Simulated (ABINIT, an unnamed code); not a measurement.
# A GW chain in ABINIT: AgBr (Bromargyrite), part 2 of 3

How does a plane-wave GW calculation on AgBr (Bromargyrite) run from the first input to the gap?

ABINIT 10.8.3; PBE and many-body steps on it, plane waves. Known limits of the many-body steps: not at the basis limit; d shell near the gap, gap tends to lie low; no spin-orbit coupling; coarse k mesh.

So far. Step 2 (Ground state): The gap is indirect, with the least direct gap 1.87 eV higher.

## 3. Bands along the symmetry lines

Level of this step: DFT, PBE, plane waves, norm-conserving pseudopotentials (ABINIT).

Levels along a band path, at the cheap level, show where the edges lie and whether the meshes to come will hold them.

Input file run.abi:

```
acell 3*1.0 Angstrom
rprim 
  0.000000000000 2.887250000000 2.887250000000
  2.887250000000 0.000000000000 2.887250000000
  2.887250000000 2.887250000000 0.000000000000
ntypat 2
znucl 47 35
natom 2
typat 1 2
xred 
  0.000000000000 0.000000000000 0.000000000000
  0.500000000000 0.500000000000 0.500000000000
pp_dirpath "pseudos"
pseudos "Ag.upf, Br.upf"
ecut 37
iscf -2
irdden 1
kptopt 0
nkpt 50
kpt 
  0.00000000 0.00000000 0.00000000
  0.06250000 0.00000000 0.06250000
  0.12500000 0.00000000 0.12500000
  0.18750000 0.00000000 0.18750000
  0.25000000 0.00000000 0.25000000
  0.31250000 0.00000000 0.31250000
  0.37500000 0.00000000 0.37500000
  0.43750000 0.00000000 0.43750000
  0.50000000 0.00000000 0.50000000
  0.51562500 0.03125000 0.51562500
  0.53125000 0.06250000 0.53125000
  0.54687500 0.09375000 0.54687500
  0.56250000 0.12500000 0.56250000
  0.57812500 0.15625000 0.57812500
  0.59375000 0.18750000 0.59375000
  0.60937500 0.21875000 0.60937500
  0.62500000 0.25000000 0.62500000
  0.37500000 0.37500000 0.75000000
  0.32812500 0.32812500 0.65625000
  0.28125000 0.28125000 0.56250000
  0.23437500 0.23437500 0.46875000
  0.18750000 0.18750000 0.37500000
  0.14062500 0.14062500 0.28125000
  0.09375000 0.09375000 0.18750000
  0.04687500 0.04687500 0.09375000
  0.00000000 0.00000000 0.00000000
  0.06250000 0.06250000 0.06250000
  0.12500000 0.12500000 0.12500000
  0.18750000 0.18750000 0.18750000
  0.25000000 0.25000000 0.25000000
  0.31250000 0.31250000 0.31250000
  0.37500000 0.37500000 0.37500000
  0.43750000 0.43750000 0.43750000
  0.50000000 0.50000000 0.50000000
  0.50000000 0.46875000 0.53125000
  0.50000000 0.43750000 0.56250000
  0.50000000 0.40625000 0.59375000
  0.50000000 0.37500000 0.62500000
  0.50000000 0.34375000 0.65625000
  0.50000000 0.31250000 0.68750000
  0.50000000 0.28125000 0.71875000
  0.50000000 0.25000000 0.75000000
  0.50000000 0.21875000 0.71875000
  0.50000000 0.18750000 0.68750000
  0.50000000 0.15625000 0.65625000
  0.50000000 0.12500000 0.62500000
  0.50000000 0.09375000 0.59375000
  0.50000000 0.06250000 0.56250000
  0.50000000 0.03125000 0.53125000
  0.50000000 0.00000000 0.50000000
istwfk *1
nband 20
nbdbuf 2
tolwfr 1e-08
nstep 40
prtwf 0
prtvol 0
indata_prefix "in"
outdata_prefix "out"
tmpdata_prefix "tmp"
```

Launch:

```
OMP_NUM_THREADS=1 mpirun -n 4 abinit run.abi > log
```

Numbers of over 12 decimals in the logs are rounded to 6 here.

Log:

```text
.Version 10.8.3 of ABINIT. v10.8.2 released Aug 2026.

 Symmetries : space group Fm -3 m (#225); Bravais cF (face-center cubic)
[... echo of the input left out ...]
== DATASET  1 ==================================================================
-   mpi_nproc: 4, omp_nthreads: 1 (-1 if OMP is not activated)

--- !DatasetInfo
iteration_state: {dtset: 1, }
dimensions: {natom: 2, nkpt: 50, mband: 20, nsppol: 1, nspinor: 1, nspden: 1, mpw: 3523, }
cutoff_energies: {ecut:  37.0, pawecutdg:  -1.0, }
electrons: {nelect:   2.60000000E+01, charge:   0.00000000E+00, occopt:   1.00000000E+00, tsmear:   1.00000000E-02, }

 Real(R)+Recip(G) space primitive vectors, cartesian coordinates (Bohr,Bohr^-1):
 R(1)=  0.0000000  5.4561118  5.4561118  G(1)= -0.0916404  0.0916404  0.0916404
 R(2)=  5.4561118  0.0000000  5.4561118  G(2)=  0.0916404 -0.0916404  0.0916404
 R(3)=  5.4561118  5.4561118  0.0000000  G(3)=  0.0916404  0.0916404 -0.0916404
 Unit cell volume ucvol=  3.2484768E+02 bohr^3
 Angles (23,13,12)=  6.00000000E+01  6.00000000E+01  6.00000000E+01 degrees

 getcut: wavevector=  0.0000  0.0000  0.0000  ngfft=  45  45  45
         ecut(hartree)=     37.000   => boxcut(ratio)=   2.08252

--- Pseudopotential description ------------------------------------------------
- Ag Generated using ONCVPSP code by D. R. Hamann
- 47.00000  19.00000  171031                  znucl, zion, pspdat
12 -101130 2 -1 1538                          pspcod,pspxc,lmax,lloc,mmax
     nproj     2     2     2
  pspatm : epsatm=   27.55768671
         --- l  ekb(1:nproj) -->
             0    9.557566   -0.414742
             1    3.443234   -0.133519
             2   -1.597169   -0.391124
 pspatm: atomic psp has been read  and splines computed

- Br Generated using ONCVPSP code by D. R. Hamann
- 35.00000   7.00000  171031                  znucl, zion, pspdat
12 -101130 2 -1 1098                          pspcod,pspxc,lmax,lloc,mmax
     nproj     2     2     2
  pspatm : epsatm=   11.64859065
         --- l  ekb(1:nproj) -->
[...]
pspatm: atomic psp has been read  and splines computed

--------------------------------------------------------------------------------

================================================================================
 prteigrs : about to open file out_EIG
 Non-SCF case, kpt    1 (  0.00000  0.00000  0.00000), residuals and eigenvalues=
  2.55E-09  1.16E-09  1.69E-09  6.89E-09  1.71E-09  2.91E-09  9.78E-09  9.93E-09
  5.41E-09  7.74E-09  4.62E-09  8.12E-09  6.66E-09  7.12E-10  4.94E-09  7.58E-09
  2.75E-09  7.04E-09  8.50E-09  2.22E-09
 -3.1393E+00 -1.7987E+00 -1.7987E+00 -1.7987E+00 -3.7877E-01  7.1318E-02
  7.1318E-02  7.1318E-02  7.1331E-02  7.1331E-02  1.0269E-01  1.0269E-01
  1.0269E-01  1.9618E-01  5.3632E-01  5.3632E-01  5.3632E-01  5.8355E-01
  6.0253E-01  6.0253E-01
 Non-SCF case, kpt    2 (  0.06250  0.00000  0.06250), residuals and eigenvalues=
[...]
6.0453E-01  6.1555E-01
 Non-SCF case, kpt    3 (  0.12500  0.00000  0.12500), residuals and eigenvalues=
[...]
7.86E-09  6.35E-09  4.00E-06  4.30E-05
[...]
6.4412E-01  6.4481E-01
[...]
Non-SCF case, kpt   49 (  0.50000  0.03125  0.53125), residuals and eigenvalues=
[...]
7.1649E-01  7.2088E-01
 Non-SCF case, kpt   50 (  0.50000  0.00000  0.50000), residuals and eigenvalues=
[...]
6.1753E-02  7.0441E-02  7.0441E-02  7.6982E-02  8.5740E-02  8.5740E-02
  8.9025E-02  2.3161E-01  4.3198E-01  5.0194E-01  5.7441E-01  5.7441E-01
  7.1947E-01  7.1977E-01

--- !ResultsGS
iteration_state: {dtset: 1, }
comment   : Summary of ground state results
lattice_vectors:
- [  0.0000000,   5.4561118,   5.4561118, ]
- [  5.4561118,   0.0000000,   5.4561118, ]
- [  5.4561118,   5.4561118,   0.0000000, ]
lattice_lengths: [   7.71611,    7.71611,    7.71611, ]
lattice_angles: [ 60.000,  60.000,  60.000, ] # degrees, (23, 13, 12)
lattice_volume:   3.2484768E+02
convergence: {deltae:  0.000E+00, res2:  0.000E+00, residm:  9.983E-09, diffor:  0.000E+00, }
etotal    :  -1.70774754E+02
entropy   :   0.00000000E+00
fermie    :   1.71325998E-01
cartesian_stress_tensor: null
pressure_GPa: null
xred      :
- [  0.0000E+00,   0.0000E+00,   0.0000E+00, Ag]
- [  5.0000E-01,   5.0000E-01,   5.0000E-01, Br]
cartesian_forces: null
force_length_stats: {min: null, max: null, mean: null, }

 Integrated electronic density in atomic spheres:
 ------------------------------------------------
 Atom  Sphere_radius  Integrated_density
[...]
================================================================================

 ----iterations are completed or convergence reached----

 Mean square residual over all n,k,spin=   45.901E-10; max=  99.828E-10
 reduced coordinates (array xred) for    2 atoms
       0.000000000000      0.000000000000      0.000000000000
       0.500000000000      0.500000000000      0.500000000000

 cartesian coordinates (angstrom) at end:
[...]
length scales=  1.889726125908  1.889726125908  1.889726125908 bohr
              =  1.000000000000  1.000000000000  1.000000000000 angstroms
 prteigrs : about to open file out_EIG
 Eigenvalues (hartree) for nkpt=  50  k points:
 kpt#   1, nband= 20, wtk=  1.00000, kpt=  0.0000  0.0000  0.0000 (reduced coord)
[...]
kpt#   2, nband= 20, wtk=  1.00000, kpt=  0.0625  0.0000  0.0625 (reduced coord)
[...]
kpt#   3, nband= 20, wtk=  1.00000, kpt=  0.1250  0.0000  0.1250 (reduced coord)
[...]
kpt#  49, nband= 20, wtk=  1.00000, kpt=  0.5000  0.0313  0.5313 (reduced coord)
[...]
0.56817    0.57582    0.71649    0.72088
 kpt#  50, nband= 20, wtk=  1.00000, kpt=  0.5000  0.0000  0.5000 (reduced coord)
  -3.13926   -1.79875   -1.79872   -1.79872   -0.36207    0.01888    0.06175    0.07044
   0.07044    0.07698    0.08574    0.08574    0.08902    0.23161    0.43198    0.50194
   0.57441    0.57441    0.71947    0.71977

== END DATASET(S) ==============================================================
================================================================================

 -outvars: echo values of variables after computation  --------
            nband          20
             nkpt          50
          spgroup         225
 [... the other variables as echoed above ...]

 Calculation completed.
```

This step gave:

* gap: 0.6762 eV
* k of the valence top: 0.5, 0.5, 0.5
* k of the conduction bottom: 0, 0, 0
* least direct gap: 2.544 eV

The gap is 0.676 eV, as in the run before at this level.

The electronic bands at the labelled points (eV, zero at the top of the highest filled band):

| point | band 10 | band 11 | band 12 | band 13 | band 14 | band 15 | band 16 | band 17 |
| --- | --- | --- | --- | --- | --- | --- | --- | --- |
| Γ | -2.72 | -1.87 | -1.87 | -1.87 | 0.68 | 9.93 | 9.93 | 9.93 |
| halfway | -2.64 | -1.81 | -1.81 | -1.60 | 3.25 | 6.69 | 7.86 | 9.48 |
| X | -2.57 | -2.33 | -2.33 | -2.24 | 1.64 | 7.09 | 9.00 | 10.97 |
| halfway | -2.34 | -2.28 | -2.08 | -1.93 | 2.05 | 7.09 | 8.75 | 10.34 |
| U | -2.38 | -2.16 | -1.97 | -1.17 | 2.98 | 6.84 | 8.21 | 9.15 |
| jump to K | -2.38 | -2.16 | -1.97 | -1.17 | 2.98 | 6.84 | 8.21 | 9.15 |
| halfway | -2.49 | -2.00 | -1.74 | -0.20 | 3.75 | 6.49 | 7.50 | 7.83 |
| Γ | -2.72 | -1.87 | -1.87 | -1.87 | 0.68 | 9.93 | 9.93 | 9.93 |
| halfway | -2.58 | -2.25 | -0.74 | -0.74 | 2.86 | 7.17 | 8.25 | 8.25 |
| L | -2.43 | -2.10 | 0.00 | 0.00 | 3.79 | 6.49 | 6.81 | 6.81 |
| halfway | -2.42 | -2.14 | -1.17 | -0.59 | 4.48 | 5.27 | 7.84 | 7.90 |
| W | -2.32 | -2.23 | -2.23 | -1.48 | 3.76 | 7.15 | 7.68 | 7.68 |
| halfway | -2.33 | -2.33 | -2.27 | -1.72 | 2.47 | 7.18 | 8.53 | 9.07 |
| X | -2.57 | -2.33 | -2.33 | -2.24 | 1.64 | 7.09 | 9.00 | 10.97 |

## 4. Empty states on the mesh, 4×4×4 mesh, 114 bands

The sums over transitions need many empty states on a uniform mesh; this step solves for them.

Input file run.abi:

```
acell 3*1.0 Angstrom
rprim 
  0.000000000000 2.887250000000 2.887250000000
  2.887250000000 0.000000000000 2.887250000000
  2.887250000000 2.887250000000 0.000000000000
ntypat 2
znucl 47 35
natom 2
typat 1 2
xred 
  0.000000000000 0.000000000000 0.000000000000
  0.500000000000 0.500000000000 0.500000000000
pp_dirpath "pseudos"
pseudos "Ag.upf, Br.upf"
ecut 37
ngkpt 4 4 4
nshiftk 1
shiftk 0 0 0
kptopt 1
chksymbreak 0
irdden 1
istwfk *1
nband 114
prtvol 0
optdriver 6
gwr_task "HDIAGO"
paral_kgb 0
occopt 1
indata_prefix "in"
outdata_prefix "out"
tmpdata_prefix "tmp"
```

Log:

```text
[banner, memory and clock lines left out]
.Version 10.8.3 of ABINIT. v10.8.2 released Aug 2026.

 Symmetries : space group Fm -3 m (#225); Bravais cF (face-center cubic)
[... echo of the input left out ...]
== DATASET  1 ==================================================================
-   mpi_nproc: 4, omp_nthreads: 1 (-1 if OMP is not activated)

--- !DatasetInfo
iteration_state: {dtset: 1, }
dimensions: {natom: 2, nkpt: 8, mband: 114, nsppol: 1, nspinor: 1, nspden: 1, mpw: 3512, }
cutoff_energies: {ecut:  37.0, pawecutdg:  -1.0, }
electrons: {nelect:   2.60000000E+01, charge:   0.00000000E+00, occopt:   1.00000000E+00, tsmear:   1.00000000E-02, }

.Using double precision arithmetic; gwpc =  8

- Reading GS density from: in_DEN

--- Pseudopotential description ------------------------------------------------
- Ag Generated using ONCVPSP code by D. R. Hamann
- 47.00000  19.00000  171031                  znucl, zion, pspdat
12 -101130 2 -1 1538                          pspcod,pspxc,lmax,lloc,mmax
     nproj     2     2     2
  pspatm : epsatm=   27.55768671
         --- l  ekb(1:nproj) -->
             0    9.557566   -0.414742
             1    3.443234   -0.133519
             2   -1.597169   -0.391124
 pspatm: atomic psp has been read  and splines computed

- Br Generated using ONCVPSP code by D. R. Hamann
- 35.00000   7.00000  171031                  znucl, zion, pspdat
12 -101130 2 -1 1098                          pspcod,pspxc,lmax,lloc,mmax
     nproj     2     2     2
  pspatm : epsatm=   11.64859065
         --- l  ekb(1:nproj) -->
             0    8.455549    0.878460
             1    5.292495    0.880691
             2    2.589748    0.385882
 pspatm: atomic psp has been read  and splines computed

   1.01936321E+03                                ecore*ucvol(ha*bohr**3)

 Total charge density [el/Bohr^3]
)     Maximum=    2.1427E+00  at reduced coord.    0.0667    0.9111    0.9778
)     Minimum=    2.0579E-03  at reduced coord.    0.5111    0.4889    0.4889
   Integrated=    2.6000E+01

 === KS gaps after direct diagonalization ===
 Indirect band gap semiconductor
 Fundamental gap:     0.676 (eV)
   VBM:     4.662 (eV) at k: [ 5.0000E-01,  0.0000E+00,  0.0000E+00]
   CBM:     5.338 (eV) at k: [ 0.0000E+00,  0.0000E+00,  0.0000E+00]
 Direct gap:         2.544 (eV) at k: [ 0.0000E+00,  0.0000E+00,  0.0000E+00]

== END DATASET(S) ==============================================================

 -outvars: echo values of variables after computation  --------
           etotal      0.0000000000E+00
            nband         114
             nkpt           8
          spgroup         225
 [... the other variables as echoed above ...]

 Calculation completed.
```

This step gave:

```yaml
gap: 0.6764 eV
k_of_the_valence_top: 0.5, 0, 0
k_of_the_conduction_bottom: 0, 0, 0
least_direct_gap: 2.544 eV
k_points_computed: 8
lowest_point_of_the_top_converged_band_above_the_valence_top: 80.8682 eV
```

On this mesh the gap is 0.676 eV.

## 5. Screening, 4×4×4 mesh, 106 bands, screening to 149.7 eV

The RPA dielectric matrix is built and inverted for each q.

This step: RPA screening on PBE, plane waves, norm-conserving pseudopotentials.

Changes to run.abi since step 4:

```diff
@@ -20,10 +20,11 @@
 chksymbreak 0
-irdden 1
 istwfk *1
-nband 114
-prtvol 0
-optdriver 6
-gwr_task "HDIAGO"
-paral_kgb 0
 occopt 1
+irdwfk 1
+optdriver 3
+nband 106
+ecuteps 5.5
+inclvkb 2
+awtr 1
+symchi 1
 indata_prefix "in"
```

Log:

```text
.Version 10.8.3 of ABINIT. v10.8.2 released Aug 2026.

 Symmetries : space group Fm -3 m (#225); Bravais cF (face-center cubic)
[... echo of the input left out ...]
== DATASET  1 ==================================================================
-   mpi_nproc: 4, omp_nthreads: 1 (-1 if OMP is not activated)

--- !DatasetInfo
iteration_state: {dtset: 1, }
dimensions: {natom: 2, nkpt: 8, mband: 106, nsppol: 1, nspinor: 1, nspden: 1, mpw: 3512, }
cutoff_energies: {ecut:  37.0, pawecutdg:  -1.0, }
electrons: {nelect:   2.60000000E+01, charge:   0.00000000E+00, occopt:   1.00000000E+00, tsmear:   1.00000000E-02, }

 SCREENING: Calculation of the susceptibility and dielectric matrices

 Based on a program developped by R.W. Godby, V. Olevano, G. Onida, and L. Reining.
 Incorporated in ABINIT by V. Olevano, G.-M. Rignanese, and M. Torrent.
.Using double precision arithmetic ; gwpc =  8

[... cell and pseudopotentials left out ...]
--------------------------------------------------------------------------------

 ==== K-mesh for the wavefunctions ====
 Number of points in the irreducible wedge :     8
[... list of points left out ...]
 Together with 48 symmetry operations and time-reversal symmetry
 yields    64 points in the full Brillouin Zone.

 ==== Q-mesh for the screening function ====
 Number of points in the irreducible wedge :     8
[... list of points left out ...]
 Together with 48 symmetry operations and time-reversal symmetry
 yields    64 points in the full Brillouin Zone.

 setmesh: FFT mesh size selected  =    30x   30x   30
          total number of points  =        27000

 vcoul_init : cutoff-mode = AUXILIARY_FUNCTION
 q-points for optical limit:   1
     1)      0.000010    0.000020    0.000030

- screening: taking advantage of time-reversal symmetry
- Maximum band index for partially occupied states nbvw = 13
- Remaining bands to be divided among processors   nbcw = 93
- Number of bands treated by each node ~23

 Number of electrons calculated from density =   26.0000; Expected =   26.0000
 average of density, n =  0.080038
 r_s =    1.4395
 omega_plasma =   27.2899 [eV]

 calculating chi0 at frequencies [eV] :
  1    0.000000E+00    0.000000E+00
  2    0.000000E+00    2.728993E+01

--------------------------------------------------------------------------------
  q-point number  1        q = ( 0.000000, 0.000000, 0.000000) [r.l.u.]
--------------------------------------------------------------------------------
[... chi0 elements left out ...]
 For q-point:  0.000010 0.000020 0.000030
  dielectric constant =   6.7296
  dielectric constant without local fields =   7.2694

  Average fulfillment of the sum rule on Im[epsilon] for q-point    1 :     67.55  [%]
[... wings left out ...]
  q-point number  2        q = ( 0.250000, 0.000000, 0.000000) [r.l.u.]
--------------------------------------------------------------------------------
[... chi0 elements left out ...]
  Average fulfillment of the sum rule on Im[epsilon] for q-point    2 :     80.49  [%]

 [... 6 further q-points ...]
```

This step gave:

```
ε∞ with local fields, on this mesh, along the program's q direction : 6.730
the same without local fields                                       : 7.269
plasma frequency                                                    : 27.29 eV
plane waves in the screening matrix                                 : 181
```

Local fields lower ε∞ by 7 %. On a Γ-centred mesh this coarse the value itself is usually too large, while a short band sum pulls it down.

(Continued in part 3 of 3.)

[Paths, hosts, dates, memory and timing lines, banners, echoed tables and standing remarks are left out of the program output.]

[Logs are printed without paths, hosts, clocks, repeated set-up lines and the standing remarks that a program may print on its own settings, such as how far it seeks lower states.]

[Runs of the session that timed out or met a known fault of the program may be left out.]

[Hosts, paths, dates, database ids (printed as entryN), source tags and the programs' standing remarks are cut or masked in the printed files.]

[G0W0 gaps are taken among the corrected bands and points alone; a level outside them can change the order at an edge.]

[Where the unnamed code stands beside ABINIT at settings called matched, ABINIT's density can come from a denser mesh and the files from another edition; pairs whose starting gaps differed by over 0.03 eV were left out, so agreement reads better than it is.]
